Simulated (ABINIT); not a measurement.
**Beyond one shot: CsBH4 (F-43m)**

Wanted: G0W0 and self-consistent gaps of CsBH4 (F-43m), with the cost of the cycles.

Method: LDA and many-body steps on it, plane waves, in ABINIT 10.8.3.

## 1. Set-up

It takes space group F-43m (No. 216, cubic). Conventional cell: a = 7.332 Å, b = 7.332 Å, c = 7.332 Å, α = 90.00°, β = 90.00°, γ = 90.00°. Nearest to Cs lie 12 H at 3.12 Å and 6 B at 3.67 Å. Nearest to B lie 4 H at 1.23 Å and 6 Cs at 3.67 Å. H has 1 B at 1.23 Å and 3 H at 2.00 Å and 3 Cs at 3.12 Å nearest. Farther neighbours are not listed.

The cell and positions are those that the Materials Project relaxed with its own functionals (PBE, PBE+U or r2SCAN), kept fixed. Spin-orbit coupling is left out unless a step names it.

## 2. Empty states on the mesh, 2×2×2 mesh, 79 bands

This step: ABINIT 10.8.3; DFT, LDA, plane waves, norm-conserving pseudopotentials.

The sums over transitions need many empty states on a uniform mesh; this step solves for them.

File run.abi:

```
acell 3*1.0 Angstrom
rprim 
  0.000000000000 3.665985860000 3.665985860000
  3.665985860000 0.000000000000 3.665985860000
  3.665985860000 3.665985860000 0.000000000000
ntypat 3
znucl 55 5 1
natom 6
typat 1 2 3 3 3 3
xred 
  0.000000000000 0.000000000000 0.000000000000
  0.500000000000 0.500000000000 0.500000000000
  0.596621622500 0.596621622500 0.596621622500
  0.210135132500 0.596621622500 0.596621622500
  0.596621622500 0.596621622500 0.210135132500
  0.596621622500 0.210135132500 0.596621622500
pp_dirpath "pseudos"
pseudos "Cs.upf, B.upf, H.upf"
ecut 34
ngkpt 2 2 2
nshiftk 1
shiftk 0 0 0
kptopt 1
chksymbreak 0
iscf -2
irdden 1
istwfk *1
nband 79
nbdbuf 6
tolwfr 1e-09
nstep 60
prtvol 0
indata_prefix "in"
outdata_prefix "out"
tmpdata_prefix "tmp"
```

Run with:

```bash
$ OMP_NUM_THREADS=1 mpirun -n 4 abinit run.abi > log
```

Numbers of over 12 decimals in the logs are rounded to 6 here.

The program printed:

```text
.Version 10.8.3 of ABINIT. v10.8.2 released Aug 2026.

 Symmetries : space group F-4 3 m (#216); Bravais cF (face-center cubic)
[... echo of the input left out ...]
== DATASET  1 ==================================================================
-   mpi_nproc: 4, omp_nthreads: 1 (-1 if OMP is not activated)
-    --> not optimal distribution: autoparal keyword recommended in input file <--

--- !DatasetInfo
iteration_state: {dtset: 1, }
dimensions: {natom: 6, nkpt: 3, mband: 79, nsppol: 1, nspinor: 1, nspden: 1, mpw: 6346, }
cutoff_energies: {ecut:  34.0, pawecutdg:  -1.0, }
[...]
1.05336    1.05336    1.05336    1.08011    1.08011    1.08011    1.09810    1.09810
   1.13347    1.14680    1.31316    1.31316    1.34819    1.34819    1.34819    1.43586
   1.48635    1.48635    1.48635    1.58233    1.58233    1.58238    1.63109
 prteigrs : prtvol=0 or 1, do not print more k-points.

== END DATASET(S) ==============================================================
================================================================================

 -outvars: echo values of variables after computation  --------
            nband          79
             nkpt           3
          spgroup         216
 [... the other variables as echoed above ...]

 Calculation completed.
```

Run time: 17 s. Hardware: 4 MPI ranks of Arm Neoverse V1, shared host; peak memory 0.37 GiB; 67 s of CPU time.

Numbers from this step:

```
gap                                                           : 5.297 eV
k of the valence top                                          : 0.5, 0.5, 0
k of the conduction bottom                                    : 0.5, 0.5, 0
least direct gap                                              : 5.297 eV
k points computed                                             : 3
lowest point of the top converged band, above the valence top : 38.98 eV
```

On this mesh the gap is 5.297 eV.

The density comes from a self-consistent run that is not shown.

## 3. Screening, 2×2×2 mesh, 73 bands, screening to 106.1 eV

The RPA dielectric matrix is built and inverted for each q.

This step: RPA screening on LDA, plane waves, norm-conserving pseudopotentials.

Changes to run.abi since step 2:

```diff
@@ -24,10 +24,11 @@
 chksymbreak 0
-iscf -2
-irdden 1
 istwfk *1
-nband 79
-nbdbuf 6
-tolwfr 1e-09
-nstep 60
-prtvol 0
+occopt 1
+irdwfk 1
+optdriver 3
+nband 73
+ecuteps 3.9
+inclvkb 2
+awtr 1
+symchi 1
 indata_prefix "in"
```

The program printed:

```text
.Version 10.8.3 of ABINIT. v10.8.2 released Aug 2026.

 Symmetries : space group F-4 3 m (#216); Bravais cF (face-center cubic)
[... echo of the input left out ...]
== DATASET  1 ==================================================================
-   mpi_nproc: 4, omp_nthreads: 1 (-1 if OMP is not activated)

--- !DatasetInfo
iteration_state: {dtset: 1, }
dimensions: {natom: 6, nkpt: 3, mband: 73, nsppol: 1, nspinor: 1, nspden: 1, mpw: 6346, }
cutoff_energies: {ecut:  34.0, pawecutdg:  -1.0, }
electrons: {nelect:   1.60000000E+01, charge:   0.00000000E+00, occopt:   1.00000000E+00, tsmear:   1.00000000E-02, }

 SCREENING: Calculation of the susceptibility and dielectric matrices

 Based on a program developped by R.W. Godby, V. Olevano, G. Onida, and L. Reining.
 Incorporated in ABINIT by V. Olevano, G.-M. Rignanese, and M. Torrent.
.Using double precision arithmetic ; gwpc =  8

[... cell and pseudopotentials left out ...]
--------------------------------------------------------------------------------

 ==== K-mesh for the wavefunctions ====
 Number of points in the irreducible wedge :     3
[... list of points left out ...]
 Together with 24 symmetry operations and time-reversal symmetry
 yields     8 points in the full Brillouin Zone.

 ==== Q-mesh for the screening function ====
 Number of points in the irreducible wedge :     3
[... list of points left out ...]
 Together with 24 symmetry operations and time-reversal symmetry
 yields     8 points in the full Brillouin Zone.

 setmesh: FFT mesh size selected  =    36x   36x   36
          total number of points  =        46656

 vcoul_init : cutoff-mode = AUXILIARY_FUNCTION
 q-points for optical limit:   1
     1)      0.000010    0.000020    0.000030

- screening: taking advantage of time-reversal symmetry
- Maximum band index for partially occupied states nbvw = 8
- Remaining bands to be divided among processors   nbcw = 65
- Number of bands treated by each node ~16

 Number of electrons calculated from density =   16.0000; Expected =   16.0000
 average of density, n =  0.024061
 r_s =    2.1488
 omega_plasma =   14.9629 [eV]

 calculating chi0 at frequencies [eV] :
  1    0.000000E+00    0.000000E+00
  2    0.000000E+00    1.496291E+01

--------------------------------------------------------------------------------
  q-point number  1        q = ( 0.000000, 0.000000, 0.000000) [r.l.u.]
--------------------------------------------------------------------------------
[... chi0 elements left out ...]
 For q-point:  0.000010 0.000020 0.000030
  dielectric constant =   2.3549
  dielectric constant without local fields =   2.7475

  Average fulfillment of the sum rule on Im[epsilon] for q-point    1 :     71.68  [%]
[... wings left out ...]
  q-point number  2        q = ( 0.500000, 0.000000, 0.000000) [r.l.u.]
--------------------------------------------------------------------------------
[... chi0 elements left out ...]
  Average fulfillment of the sum rule on Im[epsilon] for q-point    2 :     81.76  [%]

 [... 1 further q-points ...]
```

The job ended after 5.4 s (4 MPI ranks; peak memory 0.74 GiB; 21 s of CPU time).

Numbers from this step:

```
ε∞ with local fields, on this mesh, along the program's q direction : 2.355
the same without local fields                                       : 2.748
plasma frequency                                                    : 14.96 eV
plane waves in the screening matrix                                 : 259
```

Local fields lower ε∞ by 14 %. On a Γ-centred mesh this coarse the value itself is usually too large, while a short band sum pulls it down.

## 4. G0W0

The self-energy is evaluated for the states that the input lists, and the levels follow from it, in one-shot runs by the linearised quasiparticle equation.

This step: G0W0 on LDA, plane waves, norm-conserving pseudopotentials.

Changes to run.abi since step 3:

```diff
@@ -27,8 +27,17 @@
 irdwfk 1
-optdriver 3
+optdriver 4
 nband 73
+gwcalctyp 0
+ecutsigx 34
+symsigma 1
+nkptgw 2
+kptgw 
+  0.5000000000 0.5000000000 0.0000000000
+  0.0000000000 0.0000000000 0.0000000000
+bdgw 
+  7 10
+  6 12
 ecuteps 3.9
-inclvkb 2
-awtr 1
-symchi 1
+irdscr 1
+ppmodel 1
 indata_prefix "in"
```

The program printed:

```text
.Version 10.8.3 of ABINIT. v10.8.2 released Aug 2026.

 Symmetries : space group F-4 3 m (#216); Bravais cF (face-center cubic)
[... echo of the input left out ...]
== DATASET  1 ==================================================================
-   mpi_nproc: 4, omp_nthreads: 1 (-1 if OMP is not activated)

--- !DatasetInfo
iteration_state: {dtset: 1, }
dimensions: {natom: 6, nkpt: 3, mband: 73, nsppol: 1, nspinor: 1, nspden: 1, mpw: 6346, }
cutoff_energies: {ecut:  34.0, pawecutdg:  -1.0, }
electrons: {nelect:   1.60000000E+01, charge:   0.00000000E+00, occopt:   1.00000000E+00, tsmear:   1.00000000E-02, }

 SIGMA: Calculation of the GW corrections

 Based on a program developped by R.W. Godby, V. Olevano, G. Onida, and L. Reining.
 Incorporated in ABINIT by V. Olevano, G.-M. Rignanese, and M. Torrent.
.Using double precision arithmetic ; gwpc =  8

[... cell and pseudopotentials left out ...]
--------------------------------------------------------------------------------

 ==== K-mesh for the wavefunctions ====
 Number of points in the irreducible wedge :     3
[... list of points left out ...]
 Together with 24 symmetry operations and time-reversal symmetry
 yields     8 points in the full Brillouin Zone.

 ==== Q-mesh for screening function ====
 Number of points in the irreducible wedge :     3
[... list of points left out ...]
 Together with 24 symmetry operations and time-reversal symmetry
 yields     8 points in the full Brillouin Zone.

 vcoul_init : cutoff-mode = AUXILIARY_FUNCTION
 q-points for optical limit:   1
     1)      0.000010    0.000020    0.000030
 setmesh: FFT mesh size selected  =    54x   54x   54
          total number of points  =       157464

 Number of electrons calculated from density =   16.0000; Expected =   16.0000
 average of density, n =  0.024061
 r_s =    2.1488
 omega_plasma =   14.9629 [eV]

 === KS Band Gaps ===
  >>>> For spin  1
   Minimum direct gap =   5.2971 [eV], located at k-point      :   0.5000  0.5000  0.0000
   Fundamental gap    =   5.2971 [eV], Top of valence bands at :   0.5000  0.5000  0.0000
                                       Bottom of conduction at :   0.5000  0.5000  0.0000
 SIGMA fundamental parameters:
 PLASMON POLE MODEL  1
 number of plane-waves for SigmaX                 6231
 number of plane-waves for SigmaC and W            259
 number of plane-waves for wavefunctions          6231
 number of bands                                    73
 number of independent spin polarizations            1
 number of spinorial components                      1
 number of k-points in IBZ                           3
 number of q-points in IBZ                           3
 number of symmetry operations                      24
 number of k-points in BZ                            8
 number of q-points in BZ                            8
 number of frequencies for dSigma/dE                 9
 frequency step for dSigma/dE [eV]                0.25
 number of omega for Sigma on real axis              0
 max omega for Sigma on real axis  [eV]           0.00
 zcut for avoiding poles [eV]                     0.10

 EPSILON^-1 parameters (SCR file):
 dimension of the eps^-1 matrix on file            259
 dimension of the eps^-1 matrix used               259
 number of plane-waves for wavefunctions          6231
 number of bands                                    73
 number of q-points in IBZ                           3
 number of frequencies                               2
 number of real frequencies                          1
 number of imag frequencies                          1

 matrix elements of self-energy operator (all in [eV])

 Perturbative Calculation

--- !SelfEnergy_ee
iteration_state: {dtset: 1, }
kpoint     : [   0.500,    0.500,    0.000, ]
spin       : 1
KS_gap     :    5.297
QP_gap     :    7.991
Delta_QP_KS:    2.694
data: !SigmaeeData |
     Band     E0 <VxcDFT>   SigX SigC(E0)      Z dSigC/dE  Sig(E)    E-E0       E
        7  -1.916 -12.132 -15.856   2.159   0.811  -0.234 -13.401  -1.269  -3.185
        8  -1.916 -12.132 -15.856   2.159   0.811  -0.234 -13.401  -1.269  -3.185
        9   3.381  -6.841  -2.774  -2.428   0.870  -0.150  -5.416   1.425   4.806
       10   5.981  -7.806  -3.071  -2.761   0.861  -0.162  -6.107   1.699   7.679

--- !SelfEnergy_ee
iteration_state: {dtset: 1, }
kpoint     : [   0.000,    0.000,    0.000, ]
spin       : 1
KS_gap     :    5.702
QP_gap     :    8.459
Delta_QP_KS:    2.757
data: !SigmaeeData |
     Band     E0 <VxcDFT>   SigX SigC(E0)      Z dSigC/dE  Sig(E)    E-E0       E
        6  -1.942 -12.060 -15.855   2.206   0.809  -0.236 -13.346  -1.286  -3.229
        7  -1.942 -12.060 -15.855   2.206   0.809  -0.236 -13.346  -1.286  -3.229
        8  -1.942 -12.060 -15.855   2.206   0.809  -0.236 -13.346  -1.286  -3.229
        9   3.759  -7.386  -3.113  -2.566   0.862  -0.161  -5.915   1.471   5.230
       10   4.778  -7.622  -3.174  -2.544   0.864  -0.157  -5.976   1.646   6.424
       11   4.778  -7.622  -3.174  -2.544   0.864  -0.157  -5.976   1.646   6.424
       12   4.778  -7.622  -3.174  -2.544   0.864  -0.157  -5.976   1.646   6.424

== END DATASET(S) ==============================================================
================================================================================

 -outvars: echo values of variables after computation  --------
           etotal      0.0000000000E+00
            nband          73
             nkpt           3
          spgroup         216
 [... the other variables as echoed above ...]

 Calculation completed.
```

Elapsed: 5.8 s, on 4 MPI ranks; peak memory 0.69 GiB; 23 s of CPU time.

Numbers from this step:

* G0W0 gap on the points computed: 7.991 eV
* starting gap on the mesh: 5.297 eV
* k of the valence top: 0.5, 0.5, 0
* k of the conduction bottom: 0.5, 0.5, 0
* Z at the valence top: 0.811
* Z at the conduction bottom: 0.87
* least direct G0W0 gap on the computed points: 7.991 eV

The gap on the mesh goes from 5.30 eV to 7.99 eV, a correction of +2.69 eV.

## 5. evGW0, cycle 1

This step: evGW0 on LDA, plane waves, norm-conserving pseudopotentials.

Changes to run.abi since step 4:

```diff
@@ -29,12 +29,14 @@
 nband 73
-gwcalctyp 0
+gwcalctyp 10
 ecutsigx 34
 symsigma 1
-nkptgw 2
+nkptgw 3
 kptgw 
+  0.0000000000 0.0000000000 0.0000000000
+  0.5000000000 0.0000000000 0.0000000000
   0.5000000000 0.5000000000 0.0000000000
-  0.0000000000 0.0000000000 0.0000000000
 bdgw 
-  7 10
-  6 12
+  1 12
+  1 12
+  1 12
 ecuteps 3.9
```

The program printed:

```text
.Version 10.8.3 of ABINIT. v10.8.2 released Aug 2026.

 Symmetries : space group F-4 3 m (#216); Bravais cF (face-center cubic)
[... echo of the input left out ...]
== DATASET  1 ==================================================================
-   mpi_nproc: 4, omp_nthreads: 1 (-1 if OMP is not activated)

--- !DatasetInfo
iteration_state: {dtset: 1, }
dimensions: {natom: 6, nkpt: 3, mband: 73, nsppol: 1, nspinor: 1, nspden: 1, mpw: 6346, }
cutoff_energies: {ecut:  34.0, pawecutdg:  -1.0, }
electrons: {nelect:   1.60000000E+01, charge:   0.00000000E+00, occopt:   1.00000000E+00, tsmear:   1.00000000E-02, }

 SIGMA: Calculation of the GW corrections

 Based on a program developped by R.W. Godby, V. Olevano, G. Onida, and L. Reining.
 Incorporated in ABINIT by V. Olevano, G.-M. Rignanese, and M. Torrent.
.Using double precision arithmetic ; gwpc =  8

[... cell and pseudopotentials left out ...]
--------------------------------------------------------------------------------

 ==== K-mesh for the wavefunctions ====
 Number of points in the irreducible wedge :     3
[... list of points left out ...]
 Together with 24 symmetry operations and time-reversal symmetry
 yields     8 points in the full Brillouin Zone.

 ==== Q-mesh for screening function ====
 Number of points in the irreducible wedge :     3
[... list of points left out ...]
 Together with 24 symmetry operations and time-reversal symmetry
 yields     8 points in the full Brillouin Zone.

 vcoul_init : cutoff-mode = AUXILIARY_FUNCTION
 q-points for optical limit:   1
     1)      0.000010    0.000020    0.000030
 setmesh: FFT mesh size selected  =    54x   54x   54
          total number of points  =       157464

 Number of electrons calculated from density =   16.0000; Expected =   16.0000
[...]
--- !SelfEnergy_ee
iteration_state: {dtset: 1, }
kpoint     : [   0.500,    0.000,    0.000, ]
spin       : 1
KS_gap     :    7.209
QP_gap     :    9.793
Delta_QP_KS:    2.584
data: !SigmaeeData |
     Band     E_DFT   <VxcDFT>   E(N-1)  <Hhartree>   SigX  SigC[E(N-1)]    Z     dSigC/dE  Sig[E(N)]  DeltaE  E(N)_pert E(N)_diago
[...]
--- !SelfEnergy_ee
iteration_state: {dtset: 1, }
kpoint     : [   0.500,    0.500,    0.000, ]
spin       : 1
KS_gap     :    5.297
QP_gap     :    7.991
Delta_QP_KS:    2.694
data: !SigmaeeData |
     Band     E_DFT   <VxcDFT>   E(N-1)  <Hhartree>   SigX  SigC[E(N-1)]    Z     dSigC/dE  Sig[E(N)]  DeltaE  E(N)_pert E(N)_diago
[...]
11     6.979    -7.435     6.979    14.414    -2.890    -2.763     0.856    -0.168    -5.909     1.526     8.506     8.762
       12     7.083    -9.157     7.083    16.239    -4.108    -2.745     0.858    -0.166    -7.180     1.977     9.059     9.387

 New Fermi energy :        2.827020E-02 Ha ,    7.692714E-01 eV
 New Exchange energy :    -5.036593E+00 Ha ,   -1.370527E+02 eV

 === QP Band Gaps ===
  >>>> For spin  1
   Minimum direct gap =   8.5009 [eV], located at k-point      :   0.5000  0.5000  0.0000
   Fundamental gap    =   8.5009 [eV], Top of valence bands at :   0.5000  0.5000  0.0000
                                       Bottom of conduction at :   0.5000  0.5000  0.0000

 writing QP data on file : out_QPS

 Convergence of QP corrections
 >>>>> For spin  1 <<<<<
.  kptgw no:  1; Maximum DeltaE = (   1.646   0.000) for band index: 12
.  kptgw no:  2; Maximum DeltaE = (   1.742   0.014) for band index: 12
.  kptgw no:  3; Maximum DeltaE = (   1.977   0.000) for band index: 12

== END DATASET(S) ==============================================================
================================================================================

 -outvars: echo values of variables after computation  --------
           etotal      0.0000000000E+00
            nband          73
             nkpt           3
          spgroup         216
 [... the other variables as echoed above ...]

 Calculation completed.
```

It took 13 s on 4 MPI ranks; peak memory 0.98 GiB.

Numbers from this step:

* quasiparticle gap on the points computed: 8.501 eV
* gap of the density functional on the mesh: 5.297 eV
* k of the valence top: 0.5, 0.5, 0
* k of the conduction bottom: 0.5, 0.5, 0
* Z at the valence top: 0.811
* Z at the conduction bottom: 0.87
* least direct quasiparticle gap on the computed points: 8.501 eV

Against G0W0 in ABINIT (2×2×2 mesh, 73 bands, screening to 106.1 eV, Godby-Needs plasmon pole), the gap moves by +0.510 eV. This first cycle still uses the starting levels; it takes the full correction, at all points of the mesh, and its linearised value is 7.991 eV.

## 6. evGW0, cycle 2

The corrected levels of the last cycle go back in.

Changes to run.abi since step 5:

```diff
@@ -44,2 +44,3 @@
 ppmodel 1
+irdqps 1
 indata_prefix "in"
```

The program printed:

```text
.Version 10.8.3 of ABINIT. v10.8.2 released Aug 2026.

 Symmetries : space group F-4 3 m (#216); Bravais cF (face-center cubic)
[... echo of the input left out ...]
== DATASET  1 ==================================================================
-   mpi_nproc: 4, omp_nthreads: 1 (-1 if OMP is not activated)

--- !DatasetInfo
iteration_state: {dtset: 1, }
dimensions: {natom: 6, nkpt: 3, mband: 73, nsppol: 1, nspinor: 1, nspden: 1, mpw: 6346, }
cutoff_energies: {ecut:  34.0, pawecutdg:  -1.0, }
[...]
Convergence of QP corrections
 >>>>> For spin  1 <<<<<
.  kptgw no:  1; Maximum DeltaE = (  -1.469  -0.158) for band index:  1
.  kptgw no:  2; Maximum DeltaE = (  -1.016   0.076) for band index:  1
.  kptgw no:  3; Maximum DeltaE = (  -1.236   0.041) for band index:  1

== END DATASET(S) ==============================================================
================================================================================

 -outvars: echo values of variables after computation  --------
           etotal      0.0000000000E+00
            nband          73
             nkpt           3
          spgroup         216
 [... the other variables as echoed above ...]

 Calculation completed.
```

Wall time 13 s (4 MPI ranks); peak memory 0.98 GiB; 51 s of CPU time.

This step gave:

```yaml
quasiparticle_gap_on_the_points_computed: 8.335 eV
gap_of_the_density_functional_on_the_mesh: 5.297 eV
k_of_the_valence_top: 0.5, 0.5, 0
k_of_the_conduction_bottom: 0.5, 0.5, 0
least_direct_quasiparticle_gap_on_the_computed_points: 8.335 eV
```

Against the cycle before, the gap moves by −0.166 eV.

[end of part 1 of 3]

[Paths, hosts, dates, memory and timing lines, banners, echoed tables and standing remarks are left out of the program output.]

[Logs are printed without paths, hosts, clocks, repeated set-up lines and the standing remarks that a program may print on its own settings, such as how far it seeks lower states.]

[Runs of the session that timed out or met a known fault of the program may be left out.]

[Hosts, paths, dates, database ids (printed as entryN), source tags and the programs' standing remarks are cut or masked in the printed files.]

[G0W0 gaps are taken among the corrected bands and points alone; a level outside them can change the order at an edge.]

[Where the unnamed code stands beside ABINIT at settings called matched, ABINIT's density can come from a denser mesh and the files from another edition; pairs whose starting gaps differed by over 0.03 eV were left out, so agreement reads better than it is.]
